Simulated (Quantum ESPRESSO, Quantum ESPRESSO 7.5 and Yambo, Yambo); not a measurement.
## A GW chain in Yambo: CaF2 (Fluorite)

Aim: the G0W0 gap of CaF2 (Fluorite) on PBE, step by step.

Main program and level: Quantum ESPRESSO 7.5 and Yambo 5.3.0; PBE and many-body steps on it, plane waves.

Most raw output is cut from this account.

## 1. Set-up

Symmetry: Fm-3m, No. 225, cubic system. The conventional cell has a = 5.462 Å, b = 5.462 Å, c = 5.462 Å, α = 90.00°, β = 90.00°, γ = 90.00°. Nearest to Ca lie 8 F at 2.37 Å. Nearest to F lie 4 Ca at 2.37 Å. Farther neighbours and most contacts between anions are not listed.

The cell and positions come from the Crystallography Open Database and are kept as given unless a step says otherwise.

## 2. Ground state

This step: Quantum ESPRESSO 7.5; DFT, PBE, plane waves, norm-conserving pseudopotentials.

The ground-state density comes first.

pw.in reads:

```
&control
  calculation = 'scf'
  prefix = 'x'
  outdir = 'o'
  pseudo_dir = 'pseudo'
/
&system
  ibrav = 0
  nat = 3
  ntyp = 2
  ecutwfc = 72.0
  nbnd = 17
  force_symmorphic = .true.
/
&electrons
  conv_thr = 1e-10
  electron_maxstep = 80
  mixing_beta = 0.5
/
ATOMIC_SPECIES
  Ca 40.078 Ca.upf
  F 18.998 F.upf
CELL_PARAMETERS angstrom
  0.0000000000 2.7310000000 2.7310000000
  2.7310000000 0.0000000000 2.7310000000
  2.7310000000 2.7310000000 -0.0000000000
ATOMIC_POSITIONS crystal
  Ca 0.0000000000 0.0000000000 0.0000000000
  F 0.2500000000 0.2500000000 0.2500000000
  F 0.7500000000 0.7500000000 0.7500000000
K_POINTS automatic
  6 6 6 0 0 0
```

Run with:

```console
$ OMP_NUM_THREADS=1 mpirun -n 8 pw.x -nk 8 -in pw.in > pw.out
```

Wall time 4.2 s (8 MPI ranks of Arm Neoverse N1, shared host); peak memory 0.43 GiB.

This step gave:

| Quantity | Value |
| --- | --- |
| total energy | -2402.3505 eV |
| gap | 7.332 eV |
| k of the valence top | 0, -0.5, -0.5 |
| k of the conduction bottom | 0, 0, 0 |
| least direct gap | 7.585 eV |

The gap is indirect, with the least direct gap 0.25 eV higher.

## 3. Bands along the symmetry lines

The cheap functional maps the bands first; the places of the edges decide which points the dearer methods must see.

pw.in reads:

```
&control
  calculation = 'bands'
  prefix = 'x'
  outdir = 'o'
  pseudo_dir = 'pseudo'
/
&system
  ibrav = 0
  nat = 3
  ntyp = 2
  ecutwfc = 72.0
  nbnd = 18
  force_symmorphic = .true.
/
&electrons
  conv_thr = 1e-9
  electron_maxstep = 80
  diago_full_acc = .true.
  diago_thr_init = 5e-6
/
ATOMIC_SPECIES
  Ca 40.078 Ca.upf
  F 18.998 F.upf
CELL_PARAMETERS angstrom
  0.0000000000 2.7310000000 2.7310000000
  2.7310000000 0.0000000000 2.7310000000
  2.7310000000 2.7310000000 -0.0000000000
ATOMIC_POSITIONS crystal
  Ca 0.0000000000 0.0000000000 0.0000000000
  F 0.2500000000 0.2500000000 0.2500000000
  F 0.7500000000 0.7500000000 0.7500000000
K_POINTS crystal
  50
  0.00000000 0.00000000 0.00000000 1
  0.06250000 0.00000000 0.06250000 1
  0.12500000 0.00000000 0.12500000 1
  0.18750000 0.00000000 0.18750000 1
  0.25000000 0.00000000 0.25000000 1
  0.31250000 0.00000000 0.31250000 1
  0.37500000 0.00000000 0.37500000 1
  0.43750000 0.00000000 0.43750000 1
  0.50000000 0.00000000 0.50000000 1
  0.51562500 0.03125000 0.51562500 1
  0.53125000 0.06250000 0.53125000 1
  0.54687500 0.09375000 0.54687500 1
  0.56250000 0.12500000 0.56250000 1
  0.57812500 0.15625000 0.57812500 1
  0.59375000 0.18750000 0.59375000 1
  0.60937500 0.21875000 0.60937500 1
  0.62500000 0.25000000 0.62500000 1
  0.37500000 0.37500000 0.75000000 1
  0.32812500 0.32812500 0.65625000 1
  0.28125000 0.28125000 0.56250000 1
  0.23437500 0.23437500 0.46875000 1
  0.18750000 0.18750000 0.37500000 1
  0.14062500 0.14062500 0.28125000 1
  0.09375000 0.09375000 0.18750000 1
  0.04687500 0.04687500 0.09375000 1
  0.00000000 0.00000000 0.00000000 1
  0.06250000 0.06250000 0.06250000 1
  0.12500000 0.12500000 0.12500000 1
  0.18750000 0.18750000 0.18750000 1
  0.25000000 0.25000000 0.25000000 1
  0.31250000 0.31250000 0.31250000 1
  0.37500000 0.37500000 0.37500000 1
  0.43750000 0.43750000 0.43750000 1
  0.50000000 0.50000000 0.50000000 1
  0.50000000 0.46875000 0.53125000 1
  0.50000000 0.43750000 0.56250000 1
  0.50000000 0.40625000 0.59375000 1
  0.50000000 0.37500000 0.62500000 1
  0.50000000 0.34375000 0.65625000 1
  0.50000000 0.31250000 0.68750000 1
  0.50000000 0.28125000 0.71875000 1
  0.50000000 0.25000000 0.75000000 1
  0.50000000 0.21875000 0.71875000 1
  0.50000000 0.18750000 0.68750000 1
  0.50000000 0.15625000 0.65625000 1
  0.50000000 0.12500000 0.62500000 1
  0.50000000 0.09375000 0.59375000 1
  0.50000000 0.06250000 0.56250000 1
  0.50000000 0.03125000 0.53125000 1
  0.50000000 0.00000000 0.50000000 1
```

Wall time 4.8 s (8 MPI ranks); peak memory 0.4 GiB.

This step gave:

```
gap                        : 7.332 eV
k of the valence top       : 0.5, 0, 0.5
k of the conduction bottom : 0, 0, 0
least direct gap           : 7.585 eV
```

The gap is 7.332 eV, as in the run before at this level.

The electronic bands at the labelled points (eV, zero at the top of the highest filled band):

| point | band 9 | band 10 | band 11 | band 12 | band 13 | band 14 | band 15 | band 16 |
| --- | --- | --- | --- | --- | --- | --- | --- | --- |
| Γ | -2.09 | -0.25 | -0.25 | -0.25 | 7.33 | 9.19 | 9.19 | 11.23 |
| halfway | -1.60 | -1.13 | -0.25 | -0.25 | 8.63 | 9.51 | 9.61 | 10.51 |
| X | -1.64 | -0.36 | -0.36 | 0.00 | 8.14 | 9.54 | 10.10 | 10.88 |
| halfway | -1.60 | -0.43 | -0.38 | -0.02 | 8.22 | 9.59 | 10.02 | 10.67 |
| U | -1.49 | -0.64 | -0.44 | -0.10 | 8.40 | 9.73 | 9.83 | 10.36 |
| jump to K | -1.49 | -0.64 | -0.44 | -0.10 | 8.40 | 9.73 | 9.83 | 10.36 |
| halfway | -1.33 | -1.17 | -0.80 | -0.22 | 8.82 | 9.29 | 9.58 | 10.57 |
| Γ | -2.09 | -0.25 | -0.25 | -0.25 | 7.33 | 9.19 | 9.19 | 11.23 |
| halfway | -1.67 | -0.81 | -0.50 | -0.50 | 8.63 | 9.30 | 9.30 | 10.85 |
| L | -1.28 | -1.23 | -0.83 | -0.83 | 9.40 | 9.40 | 9.77 | 10.77 |
| halfway | -1.26 | -0.96 | -0.49 | -0.42 | 8.75 | 9.58 | 9.88 | 10.33 |
| W | -1.03 | -1.03 | -0.27 | -0.09 | 8.47 | 9.76 | 9.95 | 9.95 |
| halfway | -1.47 | -0.56 | -0.32 | -0.04 | 8.29 | 9.64 | 9.95 | 10.48 |
| X | -1.64 | -0.36 | -0.36 | 0.00 | 8.14 | 9.54 | 10.10 | 10.88 |

## 4. Empty states on the mesh, 4×4×4 mesh, 141 bands

The sums over transitions need many empty states on a uniform mesh; this step solves for them.

pw.in reads:

```
&control
  calculation = 'nscf'
  prefix = 'x'
  outdir = 'o'
  pseudo_dir = 'pseudo'
/
&system
  ibrav = 0
  nat = 3
  ntyp = 2
  ecutwfc = 72.0
  nbnd = 141
  force_symmorphic = .true.
/
&electrons
  conv_thr = 1e-9
  electron_maxstep = 80
  diago_full_acc = .true.
  diago_thr_init = 5e-6
/
ATOMIC_SPECIES
  Ca 40.078 Ca.upf
  F 18.998 F.upf
CELL_PARAMETERS angstrom
  0.0000000000 2.7310000000 2.7310000000
  2.7310000000 0.0000000000 2.7310000000
  2.7310000000 2.7310000000 -0.0000000000
ATOMIC_POSITIONS crystal
  Ca 0.0000000000 0.0000000000 0.0000000000
  F 0.2500000000 0.2500000000 0.2500000000
  F 0.7500000000 0.7500000000 0.7500000000
K_POINTS automatic
  4 4 4 0 0 0
```

Run with:

```console
$ OMP_NUM_THREADS=1 mpirun -n 8 pw.x -nk 4 -in pw.in > pw.out
```

Wall time 7.7 s (8 MPI ranks); peak memory 0.5 GiB; 61 s of CPU time.

Numbers from this step:

```yaml
gap: 7.332 eV
k_of_the_valence_top: 0, -0.5, -0.5
k_of_the_conduction_bottom: 0, 0, 0
least_direct_gap: 7.585 eV
k_points_computed: 8
lowest_point_of_the_top_converged_band_above_the_valence_top: 118.2156 eV
```

On this mesh the gap is 7.332 eV.

## 5. Conversion and set-up

This step: Yambo 5.3.0; conversion and set-up on PBE, plane waves, norm-conserving pseudopotentials.

The states are converted to the many-body program's format and the q mesh is built.

Run with:

```console
$ (cd o/x.save; p2y > p2y.log; mv SAVE ../..); yambo > setup.log
```

## 6. Screening and self-energy, 4×4×4 mesh, 141 bands, screening to 204.1 eV

G0W0 replaces the xc potential by the self-energy, built once from these orbitals. Only a window of levels is corrected, while the sums run over the empty bands that the input names.

This step: G0W0 on PBE, plane waves, norm-conserving pseudopotentials.

gw1.in reads:

```
HF_and_locXC
gw0
dyson
ppa
em1d
rim_cut
RandQpts= 1000000
RandGvec= 1 RL
EXXRLvcs= 72 Ry
VXCRLvcs= 288 Ry
Chimod= "HARTREE"
% BndsRnXp
 1 | 141 |
%
NGsBlkXp= 15 Ry
% LongDrXp
 1 | 1 | 1 |
%
% GbndRnge
 1 | 141 |
%
DysSolver= "n"
ExtendOut
PPAPntXp= 27.21138 eV
% QPkrange
 7 | 7 | 11 | 14 |
 1 | 1 | 11 | 14 |
%
```

Run with:

```console
$ OMP_NUM_THREADS=1 mpirun -n 8 yambo -F gw1.in -J gw1 -C gw1 > gw1.log
```

This step gave:

```yaml
g0w0_gap_on_the_points_computed: 10.29 eV
starting_gap_on_the_mesh: 7.332 eV
k_of_the_valence_top: 0, -0.5, -0.5
k_of_the_conduction_bottom: 0, 0, 0
least_direct_g0w0_gap_on_the_computed_points: 10.62 eV
z_at_the_valence_top: 0.8131
z_at_the_conduction_bottom: 0.8898
```

The gap on the mesh goes from 7.33 eV to 10.29 eV, a correction of +2.96 eV.

Limits: finite bands, cutoff and mesh; coarse k mesh. v1 is the top filled band, c1 the lowest empty one. The levels before and after the correction (eV, zero at the valence-band top of each column):

|  | conduction bottom | valence top |
| --- | --- | --- |
| Kohn-Sham | 7.33 | 0.00 |
| G0W0 | 10.29 | 0.00 |

```csv
,level,energy (eV)
Kohn-Sham,Γ v2-v1,-0.253
Kohn-Sham,Γ c1,7.332
Kohn-Sham,Γ c2,9.190
Kohn-Sham,(0 -0.5 -0.5) v2,-0.358
Kohn-Sham,(0 -0.5 -0.5) v1,0.000
Kohn-Sham,(0 -0.5 -0.5) c1,8.145
Kohn-Sham,(0 -0.5 -0.5) c2,9.541
G0W0,Γ v2-v1,-0.324
G0W0,Γ c1,10.291
G0W0,Γ c2,14.291
G0W0,(0 -0.5 -0.5) v2,-0.412
G0W0,(0 -0.5 -0.5) v1,0.000
G0W0,(0 -0.5 -0.5) c1,12.465
G0W0,(0 -0.5 -0.5) c2,14.681
```

## 7. Where the time went

Times are wall times on the hardware named with each run, good to a factor of about two.

```
                          step     time  memory (GiB)
                  ground state    4.2 s          0.43
bands along the symmetry lines    4.8 s           0.4
      empty states on the mesh    7.7 s           0.5
```

## 8. Summary of results

```json
{
 "PBE gap": "7.33 eV, indirect",
 "G0W0 gap on the mesh": "10.29 eV",
 "GW settings": "4×4×4 mesh, 141 bands, screening to 204.1 eV, Godby-Needs plasmon pole",
 "known limits": "not at the basis limit; coarse k mesh"
}
```

**Reading.** G0W0 moves the gap on the mesh from 7.33 eV to 10.29 eV (+2.96 eV), with Z of 0.81 and 0.89 at the edges. Only 2 of the mesh's irreducible points were corrected, so a valley elsewhere could overtake. The dearest step here is «screening and self-energy». Bands and cutoff are finite, so the gap is not at the basis limit. The miss can reach some tenths of an eV and take either sign; the mesh is an error of its own. In the G0W0 run levels were corrected at 2 k points alone, so a gap called «on the mesh» is the least over those, and an edge elsewhere would be missed. The 4×4×4 mesh is coarse for this cell, which bears on the long-range parts of exchange and screening.

[Paths, hosts, dates, memory and timing lines, banners, echoed tables and standing remarks are left out of the program output.]

[Logs are printed without paths, hosts, clocks, repeated set-up lines and the standing remarks that a program may print on its own settings, such as how far it seeks lower states.]

[Runs of the session that timed out or met a known fault of the program may be left out.]

[Hosts, paths, dates, database ids (printed as entryN), source tags and the programs' standing remarks are cut or masked in the printed files.]
